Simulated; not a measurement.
Two G0W0 runs on SrSnO3 (Pm-3m).

The database entry behind the starting cell is an old determination (1946), so it need not match the best structure at ambient conditions.

It takes space group Pm-3m (No. 221, cubic). The conventional cell has a = 4.025 Å, b = 4.025 Å, c = 4.025 Å, α = 90.00°, β = 90.00°, γ = 90.00°. Nearest to Sr lie 12 O at 2.85 Å. Nearest to Sn lie 6 O at 2.01 Å. O has 2 Sn at 2.01 Å and 4 Sr at 2.85 Å nearest. Farther neighbours and most contacts between anions are not listed.

```xyz
5
Lattice="4.0254 0.0000 0.0000 0.0000 4.0254 0.0000 0.0000 0.0000 4.0254" Properties=species:S:1:pos:R:3 pbc="T T T"
Sr    2.0127    2.0127    2.0127
Sn    0.0000    0.0000    0.0000
O     2.0127    0.0000    0.0000
O     0.0000    2.0127    0.0000
O     0.0000    0.0000    2.0127
```

The cell and positions come from the Crystallography Open Database and are kept as given unless a step says otherwise. PAW set soft_2, made with PBE.

The first (start LDA, 4×4×4 mesh, 516 empty bands, screening to 230 eV; 1 × NVIDIA H100 80GB HBM3 (shared by 6 runs) with 3 threads of AMD EPYC 7R13 (Zen 3), shared host) gave, on its mesh: starting gap 1.62 eV, G0W0 gap 3.49 eV, RPA ε∞ (mean) 4.24, 16 s.

The second gave: starting gap 1.62 eV, G0W0 gap 3.48 eV, RPA ε∞ (mean) 4.24, 13 s.

Question: What was changed in the input? Choose among start, files, mesh, bands and cutoff, frequency model or another key.

Changed: frequency model from contour deformation to plasmon pole. The starting gap stayed, which rules out the functional and points to the GW step. Other changes could give like numbers; this is the one that was made.

Limits: not at the basis limit; no spin-orbit coupling; coarse k mesh.

[Paths, hosts, dates, memory and timing lines, banners, echoed tables and standing remarks are left out of the program output.]

[Logs are printed without paths, hosts, clocks, repeated set-up lines and the standing remarks that a program may print on its own settings, such as how far it seeks lower states.]

[Runs of the session that timed out or met a known fault of the program may be left out.]

[Cells called generated may have been cut or substituted from an entry of the Crystallography Open Database or the Materials Project.]

[Hosts, paths, dates, database ids (printed as entryN), source tags and the programs' standing remarks are cut or masked in the printed files.]
